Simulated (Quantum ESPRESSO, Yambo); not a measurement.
# Excitons of SnS2 (P-3m1) on ever denser meshes, part 4 of 5

Wanted: excitons and ε₂ of SnS2 (P-3m1), with cost.

Quantum ESPRESSO 7.5 and Yambo 5.3.0; PBE and many-body steps on it, plane waves. Known limits of the many-body steps: not at the basis limit; no spin-orbit coupling; bindings not settled in the k mesh.

So far. Step 16 (Triplet (no exchange term)): The lowest triplet lies at 2.527 eV; without spin-orbit coupling triplets are dark, so no spectrum is read. Step 17 (Empty states on the mesh, 15×15×8 mesh, 32 bands): On this mesh the gap is 1.340 eV.

**19. k mesh (15×15×8)**

This step: Bethe-Salpeter equation on PBE with a scissors shift, plane waves, norm-conserving pseudopotentials.

bse12.in reads:

```
optics
bss
bse
em1s
dipoles
rim_cut
RandQpts= 1000000
RandGvec= 1 RL
Chimod= "HARTREE"
BSKmod= "SEX"
BSEmod= "resonant"
BSSmod= "d"
BSENGexx= 20 Ry
BSENGBlk= 4 Ry
% BSEQptR
 1 | 1 |
%
% BSEBands
 15 | 18 |
%
% BEnRange
 0 | 5 | eV
%
% BDmRange
 0.1 | 0.1 | eV
%
BEnSteps= 101
% BLongDir
 1 | 0 | 0 |
%
% BndsRnXs
 5 | 32 |
%
NGsBlkXs= 4 Ry
% LongDrXs
 1 | 1 | 1 |
%
% KfnQP_E
 0.926 | 1.0 | 1.0 |
%
WRbsWF
FFTGvecs= 38 Ry
```

Started as:

```bash
> OMP_NUM_THREADS=1 mpirun -n 4 yambo -F bse12.in -J bse12 -C bse12 > bse12.log
```

Log:

```text
 Yambo, version 5.3.0

 [02] CORE Variables Setup
 =========================

  [... cell, symmetries and grids as in the set-up ...]

  [02.05] Energies & Occupations
  ==============================

  [X] === General ===
  [X] Electronic Temperature                        :  0.000000  0.000000 [eV K]
  [X] Bosonic    Temperature                        :  0.000000  0.000000 [eV K]
  [X] Finite Temperature mode                       : no
  [X] El. density                                   :  0.50124E+24 [cm-3]
[...]
[08.01.04] Independent Particles properties @q1
   ===============================================

   ==========================================================

   [BSE] Exchange components :   699
   [BSE] Correlation components :    73   439

    [08.01.05.01] Screened interaction header I/O
    =============================================

    [08.01.05.02] Main kernel loop
    ==============================

    [08.01.05.03] Wave-Function Phases
    ==================================

    [BSE] WF phases found       :  94.54210 [o/o]

   [08.01.06] BSE solver(s) @q1
   ============================

   [08.01.07] Diago Solver @q1
   ===========================

 [11] Game Over & Game summary
```

Numbers from this step:

| Item | Value |
| --- | --- |
| transitions in the window | 5400 |
| direct gap of the transition levels | 2.783 eV |
| lowest state | 2.580 eV |
| first strong exciton (over a fiftieth of the strongest listed) | 2.668 eV |
| binding of the lowest state below the direct gap | 0.2023 eV |
| Coulomb term of one mesh cell | 0.1123 eV |

The binding is 1.8 times the screened Coulomb term of one mesh cell (0.11 eV), so it is not shown settled.

The lowest state lies at 2.580 eV, 0.202 eV under the direct gap.

Field along x; broadening 0.1 eV; transition window only. Limits: finite bands, cutoff and mesh; no spin-orbit coupling; exciton not shown settled in the k mesh. ε₂ against photon energy; read off at these points:

```
photon energy (eV)     BSE  no electron-hole interaction
              0.00  0.0287                        0.0241
              0.15  0.0310                        0.0259
              0.25  0.0328                        0.0273
              0.40  0.0357                        0.0295
              0.55  0.0391                         0.032
              0.70  0.0430                        0.0349
              0.80   0.046                        0.0370
              0.95  0.0511                        0.0407
              1.10  0.0571                        0.0449
              1.20  0.0619                        0.0482
              1.35  0.0702                        0.0538
              1.50  0.0805                        0.0606
              1.60  0.0889                        0.0659
              1.75   0.104                        0.0756
              1.90   0.125                        0.0879
              2.05   0.155                         0.104
              2.15   0.183                         0.118
              2.30   0.247                         0.147
              2.45   0.377                         0.195
              2.55   0.580                         0.248
              2.70    1.27                         0.436
              2.85    1.99                         0.905
              2.95    2.38                          1.19
              3.10    2.85                          1.66
              3.25    4.04                          2.00
              3.40    4.30                          2.94
              3.50    4.69                          3.14
              3.65    4.96                          3.73
              3.80    4.60                          4.68
              3.90    5.04                          4.44
              4.05    5.75                          4.53
              4.20    7.04                          4.23
              4.30    8.86                          4.32
              4.40    9.39                          4.82
              4.45    9.29                          5.26
              4.60    7.59                          7.34
              4.75    7.24                          7.76
              4.85    6.53                          7.26
              5.00    4.57                          7.97
```

The window of bands is narrower than in the first exciton run, so this row is not like for like with it.

The program warns that the window of bands cuts a degenerate level, which breaks the symmetry of states and spectrum.

**20. Triplet (no exchange term)**

bse13.in, as its differences from bse12.in of step 19:

```diff
@@ -12,3 +12,3 @@
 BSSmod= "d"
-BSENGexx= 20 Ry
+BSENGexx= 1 RL
 BSENGBlk= 4 Ry
```

Started as:

```bash
> OMP_NUM_THREADS=1 mpirun -n 4 yambo -F bse13.in -J bse13,bse12_W -C bse13 > bse13.log
```

Log:

```text
 Yambo, version 5.3.0

 [02] CORE Variables Setup
 =========================

  [... cell, symmetries and grids as in the set-up ...]

  [02.05] Energies & Occupations
  ==============================

  [X] === General ===
  [X] Electronic Temperature                        :  0.000000  0.000000 [eV K]
  [X] Bosonic    Temperature                        :  0.000000  0.000000 [eV K]
  [X] Finite Temperature mode                       : no
  [X] El. density                                   :  0.50124E+24 [cm-3]
[...]
[06] Dipoles
 ============

  [06.01] Setup: observables and procedures
  =========================================

  [WARNING] [r,Vnl^pseudo] included in position and velocity dipoles.

  [WARNING] In case H contains other non local terms, these are neglected

 [07] Static Dielectric Matrix
 =============================

    [08.01.05.02] Main kernel loop
    ==============================

    [08.01.05.03] Wave-Function Phases
    ==================================

    [BSE] WF phases found       :  94.54210 [o/o]

   [08.01.06] BSE solver(s) @q1
   ============================

   [08.01.07] Diago Solver @q1
   ===========================

 [11] Game Over & Game summary
```

The lowest triplet lies at 2.533 eV; without spin-orbit coupling triplets are dark, so no spectrum is read.

The program warns that the window of bands cuts a degenerate level, which breaks the symmetry of states and spectrum.

**21. Empty states on the mesh, 15×15×10 mesh, 32 bands**

This step: Quantum ESPRESSO 7.5; DFT, PBE, plane waves, norm-conserving pseudopotentials.

pw.in reads:

```
&control
  calculation = 'nscf'
  prefix = 'x'
  outdir = 'o'
  pseudo_dir = 'pseudo'
/
&system
  ibrav = 0
  nat = 3
  ntyp = 2
  ecutwfc = 84.0
  nbnd = 32
  force_symmorphic = .true.
/
&electrons
  conv_thr = 1e-9
  electron_maxstep = 80
  diago_full_acc = .true.
  diago_thr_init = 5e-6
/
ATOMIC_SPECIES
  Sn 118.71 Sn.upf
  S 32.06 S.upf
CELL_PARAMETERS angstrom
  3.6455998776 0.0000000284 0.0000000000
  -1.8227999634 3.1571820918 0.0000000000
  0.0000000000 0.0000000000 5.8934000000
ATOMIC_POSITIONS crystal
  Sn 0.0000000000 0.0000000000 0.0000000000
  S 0.3333333333 0.6666666667 0.2527495579
  S 0.6666666667 0.3333333333 0.7472504421
K_POINTS automatic
  15 15 10 0 0 0
```

Started as:

```bash
> OMP_NUM_THREADS=1 mpirun -n 4 pw.x -nk 4 -in pw.in > pw.out
```

Log:

```text
[banner, memory and clock lines left out]
Program PWSCF v.7.5 starts

     Atomic positions and unit cell read from directory:
     o/x.save/

     Message from routine setup:
     using ibrav=0 with symmetry is DISCOURAGED, use correct ibrav instead

     G-vector sticks info

     bravais-lattice index     =            0
     lattice parameter (alat)  =       6.8892  a.u.
     unit-cell volume          =     457.7530 (a.u.)^3
     number of atoms/cell      =            3
     number of atomic types    =            2
     number of electrons       =        34.00
[...]
3        S      tau(   3) = (   0.5000000   0.2886751   1.2079893  )

     number of k points=   238

     Number of k-points >= 100: set verbosity='high' to print them.

     Dense  grid:    47651 G-vectors     FFT dimensions: (  45,  45,  72)

     The potential is recalculated from file :
     o/x.save/charge-density

     Starting wfcs are   21 randomized atomic wfcs +   11 random wfcs

     Band Structure Calculation

     End of band structure calculation

     Number of k-points >= 100: set verbosity='high' to print the bands.

     highest occupied, lowest unoccupied level (ev):     7.4740    8.8104

     XML data file, pseudopotentials, collected wavefunctions
```

Run time: 74 s. Hardware: 4 MPI ranks; peak memory 0.3 GiB.

Numbers from this step:

* gap: 1.336 eV
* k of the valence top: 0.0667, 0.0667, 0
* k of the conduction bottom: 0, 0.4667, 0.3
* least direct gap: 1.867 eV
* k points computed: 238
* lowest point of the top converged band, above the valence top: 14.10 eV

On this mesh the gap is 1.336 eV.

**22. Conversion and set-up**

This step: Yambo 5.3.0; conversion and set-up on PBE, plane waves, norm-conserving pseudopotentials.

Started as:

```bash
> (cd o/x.save; p2y > p2y.log; mv SAVE ../..); yambo > setup.log
```

Log:

```text
 Yambo, version 5.3.0

 [02] CORE Variables Setup
 =========================

  [02.01] Unit cells
  ==================

  Cell kind             :  HCP
  Atoms in the cell     :  Sn  S
  number of Sn atoms    :  1
  number of S  atoms    :  2

  List of atomic masses
  Mass of Sn    :  118.7100
  Mass of S     :  32.06000

  List of atomic coordinates    : [cc]
  Sn1       :  0.000000  0.000000  0.000000  order 1
  S1       : -0.313360E-7   3.97747      2.81485     order 2
  S2       :  3.444593  1.988737  8.322062  order 3

[...]
BZ  Q-points                                      :  2250

 K/Q-points units:
 rlu = crystal or reduced units; cc = cartesian coordinates; iku = interal k-units

 Q [  1]        [rlu]:  0.000000  0.000000  0.000000
 Q [  2]        [rlu]:  0.000000  0.000000  0.100000
 Q [  3]        [rlu]:  0.000000  0.000000  0.200000
[...]
[... 38 further rows ...]
 Q [ 49]        [rlu]:  0.066667  0.066667  0.000000
 Q [ 50]        [rlu]:  0.066667  0.066667  0.100000

 Remaining 188 points informations can be written running with -fatlog

  [03.01] X indexes
  =================

   [03.01.01] Sigma indexes
   ========================

 [06] Game Over & Game summary
```

**23. k mesh (15×15×10)**

This step: Bethe-Salpeter equation on PBE with a scissors shift, plane waves, norm-conserving pseudopotentials.

bse15.in, as its differences from bse13.in of step 20:

```diff
@@ -12,3 +12,3 @@
 BSSmod= "d"
-BSENGexx= 1 RL
+BSENGexx= 20 Ry
 BSENGBlk= 4 Ry
```

Started as:

```bash
> OMP_NUM_THREADS=1 mpirun -n 4 yambo -F bse15.in -J bse15 -C bse15 > bse15.log
```

Log:

```text
 Yambo, version 5.3.0

 [02] CORE Variables Setup
 =========================

  [... cell, symmetries and grids as in the set-up ...]

  [02.05] Energies & Occupations
  ==============================

  [X] === General ===
  [X] Electronic Temperature                        :  0.000000  0.000000 [eV K]
  [X] Bosonic    Temperature                        :  0.000000  0.000000 [eV K]
  [X] Finite Temperature mode                       : no
  [X] El. density                                   :  0.50124E+24 [cm-3]
[...]
[08.01.04] Independent Particles properties @q1
   ===============================================

   ==========================================================

   [BSE] Exchange components :   699
   [BSE] Correlation components :    73   439

    [08.01.05.01] Screened interaction header I/O
    =============================================

    [08.01.05.02] Main kernel loop
    ==============================

    [08.01.05.03] Wave-Function Phases
    ==================================

    [BSE] WF phases found       :  95.05427 [o/o]

   [08.01.06] BSE solver(s) @q1
   ============================

   [08.01.07] Diago Solver @q1
   ===========================

 [11] Game Over & Game summary
```

This step gave:

* transitions in the window: 6750
* direct gap of the transition levels: 2.793 eV
* lowest state: 2.579 eV
* first strong exciton (over a fiftieth of the strongest listed): 2.671 eV
* binding of the lowest state below the direct gap: 0.2134 eV
* Coulomb term of one mesh cell: 0.1043 eV

The lowest state lies at 2.579 eV, 0.213 eV under the direct gap.

The window of bands is narrower than in the first exciton run, so this row is not like for like with it.

The program warns that the window of bands cuts a degenerate level, which breaks the symmetry of states and spectrum.

**24. Triplet (no exchange term)**

bse16.in, as its differences from bse15.in of step 23:

```diff
@@ -12,3 +12,3 @@
 BSSmod= "d"
-BSENGexx= 20 Ry
+BSENGexx= 1 RL
 BSENGBlk= 4 Ry
```

Started as:

```bash
> OMP_NUM_THREADS=1 mpirun -n 4 yambo -F bse16.in -J bse16,bse15_W -C bse16 > bse16.log
```

Log:

```text
 Yambo, version 5.3.0

 [02] CORE Variables Setup
 =========================

  [... cell, symmetries and grids as in the set-up ...]

  [02.05] Energies & Occupations
  ==============================

  [X] === General ===
  [X] Electronic Temperature                        :  0.000000  0.000000 [eV K]
  [X] Bosonic    Temperature                        :  0.000000  0.000000 [eV K]
  [X] Finite Temperature mode                       : no
  [X] El. density                                   :  0.50124E+24 [cm-3]
[...]
[06] Dipoles
 ============

  [06.01] Setup: observables and procedures
  =========================================

  [WARNING] [r,Vnl^pseudo] included in position and velocity dipoles.

  [WARNING] In case H contains other non local terms, these are neglected

 [07] Static Dielectric Matrix
 =============================

    [08.01.05.02] Main kernel loop
    ==============================

    [08.01.05.03] Wave-Function Phases
    ==================================

    [BSE] WF phases found       :  95.05427 [o/o]

   [08.01.06] BSE solver(s) @q1
   ============================

   [08.01.07] Diago Solver @q1
   ===========================

 [11] Game Over & Game summary
```

The lowest triplet lies at 2.532 eV; without spin-orbit coupling triplets are dark, so no spectrum is read.

The program warns that the window of bands cuts a degenerate level, which breaks the symmetry of states and spectrum.

[end of part 4 of 5]

[Paths, hosts, dates, memory and timing lines, banners, echoed tables and standing remarks are left out of the program output.]

[Logs are printed without paths, hosts, clocks, repeated set-up lines and the standing remarks that a program may print on its own settings, such as how far it seeks lower states.]

[Runs of the session that timed out or met a known fault of the program may be left out.]

[Hosts, paths, dates, database ids (printed as entryN), source tags and the programs' standing remarks are cut or masked in the printed files.]
